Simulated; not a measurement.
# LiTaF6 (R-3): H_i (bond centre, by F), q = −1, part 2 of 2

Aim: the structure, spin and electronic states of H_i (bond centre, by F) in LiTaF6 (R-3) with charge −1. The model is a cell of 64 host atoms with 1 H put in.

Plane-wave PAW DFT, PBEsol; relaxation and single points of a defect supercell at fixed charge in a uniform background.

So far: The structure; Geometry, PBEsol.

In doubt: warnings of the run leave room for a lower electronic state (step 2), so energies may not be the lowest and differences between runs may mislead.

### 2. Geometry, PBEsol (continued)

Level of this step: plane-wave PAW DFT, PBEsol; relaxation of all atoms of a defect supercell at fixed charge in a uniform background.

Relaxation path:

```csv
step,energy less that of the first step (eV),largest force component (eV/Å)
1,0.0000,29.5103
2,-8.5736,9.8666
3,-11.2862,3.5972
4,-12.4112,2.1462
5,-13.4402,2.4648
6,-14.1437,1.2827
7,-14.8207,0.9475
8,-15.0554,0.4769
9,-15.0839,0.0671
10,-15.0945,0.0215
11,-15.0960,0.0207
12,-15.0966,0.0181
13,-15.0974,0.0177
14,-15.0979,0.0259
15,-15.0984,0.0210
16,-15.0988,0.0300
17,-15.0995,0.0052
18,-15.1001,0.0106
```

The atoms that moved most (Å, from the sites as typed, ahead of the random displacement, the mean shift of all atoms taken out):

```csv
atom,dx,dy,dz,length
H65,0.552,-1.219,0.098,1.342
F31,-0.380,0.285,-0.135,0.494
F13,0.176,0.207,-0.388,0.473
F46,0.130,0.387,0.206,0.457
F30,-0.169,0.013,0.158,0.232
Li33,-0.171,-0.079,0.135,0.231
Li49,-0.011,-0.181,-0.133,0.225
Li17,0.151,-0.086,0.131,0.217
```

The largest force component ends at 0.0106 eV/Å, within the tolerance of 0.02 eV/Å. The energy fell by 15.10 eV, counted from the randomly displaced start.

Neighbours of H65 at the end:

```csv
atom,distance (Å)
Ta58,1.778
F46,2.209
F31,2.211
F13,2.212
F48,3.007
F12,3.043
F27,3.057
Li41,3.127
Li9,3.135
Li25,3.185
```

### 3. Levels and charges at this geometry

The relaxed structure is kept and the sampling changed to a 2×2×2 shifted mesh. This run also reports how far each state near the gap is spread.

The sampling is now a 2×2×2 shifted mesh.

Input file qm1.point/input.yaml:

```yaml
crystal:
  checkpoint: "../qm1.relax_smeared.run"
  host: checkpoint
total_charge: -1
basis:
  ecutwfc: 420
  xc_grid: 2
hamiltonian:
  xc: pbesol
kpoints:
  mp_grid: { grid: [2, 2, 2], shift: [0.5, 0.5, 0.5] }
scf:
  occupations: { method: fermi_dirac, width: 0.01 }
  max_iter: 80
output:
  forces: true
  eigenvalues: true
  charged_corrections:
    epsilon: 2.05
    static_epsilon: 6.02
    defect_position: [0.438652, 0.534757, 0.587582]
  eigenstates: { localisation: true }
  populations: true
  band_densities: [{ bands: [v1, v1] }, { bands: [c1, c1] }]
  write_density: true
  write_potential: true
  volumetric_format: npy
  elf: true
checkpoint:
  read: "../qm1.relax_smeared.run"
  write: "../qm1.point.run"
  compress: false
  write_wavefunctions: false
  write_every: 100000
```

Launch:

```
dft run input.yaml --threads 4 --pin off --max-ram 7536MiB --backend cpu --events-out ev --progress --plain --runs-dir out
```

Numbers of over 12 decimals in the logs are rounded to 6 here.

Log:

```text
[...]
crystal.checkpoint: the structure is that of <dir>, a `relax` run, at its step 18: its result, under pbesol at a charge of -1 e; 65 atoms read, 0 with a starting moment; crystal.structure_sha256 for this input is
[...]
Crystal: 65 atoms, lattice volume = 974.976 Å³
Basis set: ecut = 420 eV, 19063 PW (Γ), exchange–correlation on 150×150×150 points (8 copies of the dense FFT grid, shifted against one another)
Bands: 298, of which v1, the nominal top of the filled ones, is band 233 counted from 1 (232 counted from 0)
Symmetry: 1 space group operations
[...]
k-points: 4 of 8 (time reversal used)
[...]
Stability of the state it starts from, as read at its close in the unpolarized treatment: not read negative (Ritz values of 1 − χ₀K, real part plus size of imaginary part, from 1.0 to 1.1, by its mixing steps under no symmetry)
[...]
iter 1 solved again at ethr=1.24e-7 eV; its pass at ethr=3.10e-3 eV (dr2=5.80e-4 eV) is discarded
[...]
SCF iter   5: F=-118581.183180 eV  HF=-118581.183180 eV  |F-HF|=2.98e-8  |Δ(HF+E_count)|=   1.13e-7  Δρ=3.22e-6  dr2=7.58e-8  ethr=2.15e-11  ⟨swp⟩=8.8  Hψ=6582  notcnv=0
SCF 1 converged in 5 iterations: F = -118581.183180 eV  dr2 = 7.58e-8
[...]
SCF converged after 5 iterations
Free energy (F): -118581.183180 eV
[...]
Internal energy: -118581.183180 eV  (E = F + TS)
E sigma→0 (E₀):  -118581.183180 eV
Fermi energy:    3.949113 eV
[...]
--- Forces (eV/Å), atoms counted from 1 ---
  atom   1  Li     0.00309861    -0.00100698    -0.00156251
  atom   2  Ta     0.00868201     0.00389669    -0.00337230
  [... 10 atoms left out ...]
  atom  13  F      0.00045480    -0.00926626     0.00048831
  [... 5 atoms left out ...]
  atom  19  F     -0.00095134    -0.00461980     0.00182579
  [... 5 atoms left out ...]
  atom  25  Li     0.00370940    -0.00103510    -0.00170013
  [... 1 atom left out ...]
  atom  27  F     -0.00672229     0.00378056    -0.00043973
  [... 3 atoms left out ...]
  atom  31  F     -0.00146562     0.00020427     0.00049658
  [... 4 atoms left out ...]
  atom  36  F      0.00413035    -0.00208911    -0.00211935
  [... 9 atoms left out ...]
  atom  46  F      0.00083914    -0.00116313    -0.00024531
  [... 9 atoms left out ...]
  atom  56  F      0.00379384    -0.00467477     0.00276745
  [... 1 atom left out ...]
  atom  58  Ta    -0.00270065     0.01098355     0.00620943
  [... 6 atoms left out ...]
  atom  65  H     -0.00312393     0.00877868    -0.00712655
  max |Σ_I F_I| component: 3.70e-5 eV/Å
--- Charged-cell corrections in eV (Makov–Payne, q = -1.000 e, ε = 2.050 of the electrons, 6.020 with the ions) ---
[...]
E_corr1          = +1.023001  (monopole, q²α_M/2εL)
  F Makov-Payne    = n/a  (the rows are of the electrons' constant alone; dft place-levels tells what screens the charge)
[...]
--- Band table (eV) ---
[...]
[... further k-points left out ...]
--- Löwdin populations: 65 sites ---
  site symbol       q [e]
     0     Li      2.2424
     1     Ta     10.9434
  [... 10 atoms left out ...]
    12      F      7.4861
  [... 5 atoms left out ...]
    18      F      7.5285
  [... 5 atoms left out ...]
    24     Li      2.2471
  [... 1 atom left out ...]
    26      F      7.4307
  [... 3 atoms left out ...]
    30      F      7.4864
  [... 4 atoms left out ...]
    35      F      7.5280
  [... 9 atoms left out ...]
    45      F      7.4868
  [... 9 atoms left out ...]
    55      F      7.5281
  [... 1 atom left out ...]
    57     Ta     11.1402
  [... 6 atoms left out ...]
    64      H      1.2272
  spilling = 0.003883 (of n_electrons = 466.000000)
--- Band densities, each state counted as filled ---
  window                                       electrons  max residual (eV)  cut levels
  bands: [v1, v1]                               2.000000             2.0e-9           0
  bands: [c1, c1]                               2.000000             8.9e-5           0
```

It took 66 s on 4 threads of Arm Neoverse V2, shared host; peak memory 5 GiB; 4.3 min of CPU time.

The column dr2 measures how far the density is from self-consistency, as an energy; F and HF (Harris–Foulkes) agree once it is small.

Under PBEsol at a 2×2×2 shifted mesh the largest force component on this structure is 0.01 eV/Å.

States next to the filling edge at the first k-point, on the run's own zero (eigenstates.tsv). The participation number counts the atoms that a state is spread over, of 65; bands count from 0.

```csv
spin,band,energy (eV),occupation,participation,largest share on,share
both,227,-0.203,2.00,6.2,F36,0.24
both,228,-0.192,2.00,6.2,F56,0.24
both,229,0.108,2.00,4.5,F56,0.34
both,230,0.113,2.00,4.6,F19,0.35
both,231,0.170,2.00,4.8,F19,0.28
both,232,2.648,2.00,2.8,H65,0.57
both,233,5.246,0.00,10.5,Ta18,0.19
both,234,5.257,0.00,11.6,Ta50,0.20
both,235,5.260,0.00,11.3,Ta18,0.18
both,236,5.293,0.00,14.1,Ta42,0.13
both,237,5.314,0.00,10.1,Ta50,0.20
```

Under PBEsol at the first k-point of a 2×2×2 shifted mesh, the highest filled state is spread over 3 of 65 atoms, and the lowest empty one, 2.60 eV above it, is spread over 11 of 65 atoms.

Löwdin populations of the atoms near the centre, and their excess over far atoms of the same element, which can also hold differences between inequivalent host sites (the log counts sites from 0):

```csv
atom,distance from the centre (Å),electrons,excess
Ta58,0.85,11.140,0.205
F31,1.25,7.486,0.048
H65,1.35,1.227,-
F46,2.18,7.487,0.048
F56,2.23,7.528,0.090
F13,2.28,7.486,0.048
F19,2.31,7.529,0.090
F36,2.83,7.528,0.090
```

Smooth density of the highest filled band in the bc plane at fractional x = 0.439, through the centre, with atoms of F and H within 0.45 Å of it.

Values in units of 1e-1 Å⁻³, 13 rows by 16 columns, each cell a mean:
```
0.0 0.0 0.0 0.0 0.0 0.0 0.0 0.0 0.0 0.0 0.0 0.0 0.0 0.0 0.0 0.0
0.0 0.0 0.0 0.0 0.0 0.1 0.1 0.0 0.0 0.0 0.0 0.0 0.0 0.0 0.0 0.0
0.0 0.0 0.0 0.0 0.1 0.6 1.1 0.4 0.0 0.0 0.0 0.0 0.0 0.0 0.0 0.0
0.0 0.0 0.0 0.0 0.1 0.8 6.4 4.8 0.4 0.0 0.0 0.0 0.0 0.0 0.0 0.0
0.0 0.0 0.0 0.0 0.0 0.2 1.8 4.2 1.1 0.0 0.0 0.0 0.0 0.0 0.0 0.0
0.0 0.0 0.0 0.0 0.0 0.4 0.1 0.5 0.4 0.1 0.0 0.0 0.0 0.0 0.0 0.0
0.0 0.0 0.0 0.0 0.0 0.2 0.1 0.1 0.2 0.1 0.0 0.0 0.0 0.0 0.0 0.0
0.0 0.0 0.0 0.0 0.0 0.0 0.0 0.0 0.0 0.1 0.0 0.0 0.0 0.0 0.0 0.0
0.0 0.0 0.0 0.0 0.0 0.0 0.0 0.0 0.0 0.1 0.0 0.0 0.0 0.0 0.0 0.0
0.0 0.0 0.0 0.0 0.0 0.0 0.0 0.0 0.0 0.0 0.0 0.0 0.0 0.0 0.0 0.0
0.0 0.0 0.0 0.0 0.0 0.0 0.0 0.0 0.0 0.0 0.0 0.0 0.0 0.0 0.0 0.0
0.0 0.0 0.0 0.0 0.0 0.0 0.0 0.0 0.0 0.0 0.0 0.0 0.0 0.0 0.0 0.0
0.0 0.0 0.0 0.0 0.0 0.0 0.0 0.0 0.0 0.0 0.0 0.0 0.0 0.0 0.0 0.0
```
Columns run along b (11.1 Å), rows up along c (11.1 Å). Atoms in or near the plane, at fractional coordinates: F at (0.37, 0.12), F at (0.36, 0.59), F at (0.87, 0.12), F at (0.86, 0.62), H at (0.43, 0.72).

Smooth density of the lowest empty band in the bc plane at fractional x = 0.439, through the centre, with atoms of F and H within 0.45 Å of it.

Values in units of 1e-2 Å⁻³, 13 rows by 16 columns, each cell a mean:
```
1.9 4.4 1.3 0.1 0.0 0.0 0.1 1.4 2.0 1.4 0.9 0.1 0.0 0.0 0.2 1.4
0.2 0.2 0.1 0.0 0.0 0.0 0.0 0.0 0.0 0.1 0.2 0.0 0.0 0.0 0.0 0.1
0.0 0.2 0.1 0.0 0.0 0.0 0.0 0.0 0.0 0.0 0.1 0.0 0.0 0.0 0.0 0.0
0.0 0.0 0.0 0.0 0.0 0.0 0.0 0.0 0.0 0.0 0.0 0.0 0.0 0.0 0.0 0.0
0.2 0.1 0.0 0.0 0.0 0.0 0.0 0.0 0.0 0.0 0.0 0.0 0.1 0.3 0.1 0.4
0.9 0.2 0.0 0.0 0.0 0.0 0.0 0.0 0.0 0.0 0.0 0.0 0.0 0.0 0.1 0.6
3.9 4.3 0.6 0.0 0.0 0.0 0.0 0.0 0.0 0.0 0.0 0.0 0.0 0.0 0.2 2.5
0.6 0.7 0.6 0.1 0.0 0.0 0.0 0.0 0.0 0.0 0.0 0.0 0.0 0.0 0.0 0.3
0.0 0.1 0.1 0.0 0.0 0.0 0.0 0.0 0.0 0.0 0.0 0.0 0.0 0.0 0.0 0.0
0.0 0.0 0.0 0.0 0.0 0.0 0.0 0.0 0.0 0.0 0.0 0.0 0.0 0.0 0.0 0.0
0.1 0.1 0.1 0.0 0.1 0.2 0.1 0.2 0.0 0.0 0.0 0.0 0.0 0.0 0.1 0.4
2.3 0.3 0.2 0.0 0.2 0.8 0.3 2.5 1.3 0.0 0.1 0.0 0.1 0.5 0.2 2.7
7.7 4.5 0.4 0.0 0.0 0.1 0.2 3.4 5.7 0.9 0.3 0.0 0.0 0.1 0.2 1.5
```
Columns run along b (11.1 Å), rows up along c (11.1 Å). Atoms in or near the plane, at fractional coordinates: F at (0.37, 0.12), F at (0.36, 0.59), F at (0.87, 0.12), F at (0.86, 0.62), H at (0.43, 0.72).

Valence density in the bc plane at fractional x = 0.439, through the centre, with atoms of F and H within 0.45 Å of it. It is the smooth field of the valence electrons, not physical close to the nuclei.

Values in e/Å³, 13 rows by 16 columns, each cell a mean:
```
1.2 1.1 0.2 0.0 0.0 0.0 0.0 0.2 1.3 1.1 0.2 0.0 0.0 0.0 0.0 0.2
0.4 1.8 0.7 0.1 0.0 0.0 0.0 0.0 0.5 1.8 0.6 0.1 0.0 0.0 0.0 0.0
0.1 0.5 0.5 0.1 0.0 0.1 0.1 0.1 0.1 0.5 0.5 0.1 0.0 0.0 0.0 0.0
0.1 0.1 0.0 0.0 0.0 0.1 0.8 0.6 0.1 0.0 0.0 0.0 0.1 0.1 0.0 0.0
0.5 0.8 0.2 0.1 0.4 0.8 0.5 0.8 0.4 0.2 0.1 0.0 0.5 2.5 0.9 0.2
1.8 1.1 0.4 0.1 0.6 3.5 1.5 2.1 2.6 0.9 0.6 0.1 0.2 1.8 1.8 1.3
2.5 1.3 0.2 0.0 0.0 0.4 0.5 0.7 2.3 1.1 0.3 0.1 0.0 0.1 0.2 0.7
0.6 1.2 0.3 0.0 0.0 0.0 0.0 0.1 0.7 1.2 0.2 0.0 0.0 0.0 0.0 0.1
0.2 1.3 0.7 0.1 0.0 0.0 0.0 0.0 0.3 1.3 0.6 0.1 0.0 0.0 0.0 0.0
0.0 0.1 0.1 0.0 0.0 0.0 0.0 0.0 0.0 0.1 0.1 0.0 0.0 0.0 0.0 0.0
0.2 0.3 0.1 0.0 0.3 0.6 0.2 0.1 0.2 0.2 0.1 0.0 0.2 0.5 0.2 0.1
0.8 1.4 0.6 0.1 0.4 2.9 1.8 0.6 0.7 1.3 0.5 0.1 0.3 2.9 1.8 0.6
2.8 1.2 0.4 0.1 0.0 0.4 0.8 1.4 2.9 1.2 0.4 0.1 0.0 0.4 0.9 1.3
```
Columns run along b (11.1 Å), rows up along c (11.1 Å). Atoms in or near the plane, at fractional coordinates: F at (0.37, 0.12), F at (0.36, 0.59), F at (0.87, 0.12), F at (0.86, 0.62), H at (0.43, 0.72).

### 4. What came out

```
charge                                                                 : −1
total moment                                                           : none, the run has no spin polarisation
energy gained in the first finished relaxation of this state as set up : 15.10 eV, from the start as set up
largest displacement from the places given at the start                : 1.34 Å
neighbours of H65                                                      : Ta 1.78, F 2.21, F 2.21, F 2.21, F 3.01, F 3.04, F 3.06 Å
highest filled state at the first k-point                              : spread over 3 of 65 atoms
lowest empty state at the first k-point                                : 2.60 eV above it, spread over 11 of 65 atoms
```

In words: At charge −1 the cell relaxes by 15.10 eV from its start (a figure that depends in part on that start) in its first finished relaxation; after the last one (PBEsol) atoms stand up to 1.34 Å from the places given at the start; at the first k-point the highest filled state is spread over 3 of 65 atoms and the lowest empty one lies 2.60 eV above it. The energy fell by 15.100 eV from the randomly displaced start; against the sites as typed, H65 ends farthest off, by 1.34 Å, once the mean shift is taken out. H65 ends 1.35 Å from where it was put, so the defect's name tells the start alone. Atoms in the farther half of the cell moved by 0.11 Å (median): the host may distort by itself, the coarse k-points may move its atoms, or the cell is too small for the defect's strain, so these moves and energies may not be those of an isolated defect. Fixed occupations did not converge here, and a width of 0.01 eV did. Limits: PBEsol makes the gap too small and tends to spread out bound carriers; spin–orbit coupling, which can matter with heavy atoms, is left out.

[Logs are printed without paths, hosts, clocks, repeated set-up lines and the standing remarks that a program may print on its own settings, such as how far it seeks lower states.]

[Hosts, paths, dates, database ids (printed as entryN), source tags and the programs' standing remarks are cut or masked in the printed files.]

[A defect's name tells the site on which it was built; relaxed atoms can leave that site.]

[For some hosts the program warned that the k-mesh of the response run may be too coarse for force constants and the static dielectric constant; such warnings are not shown here.]
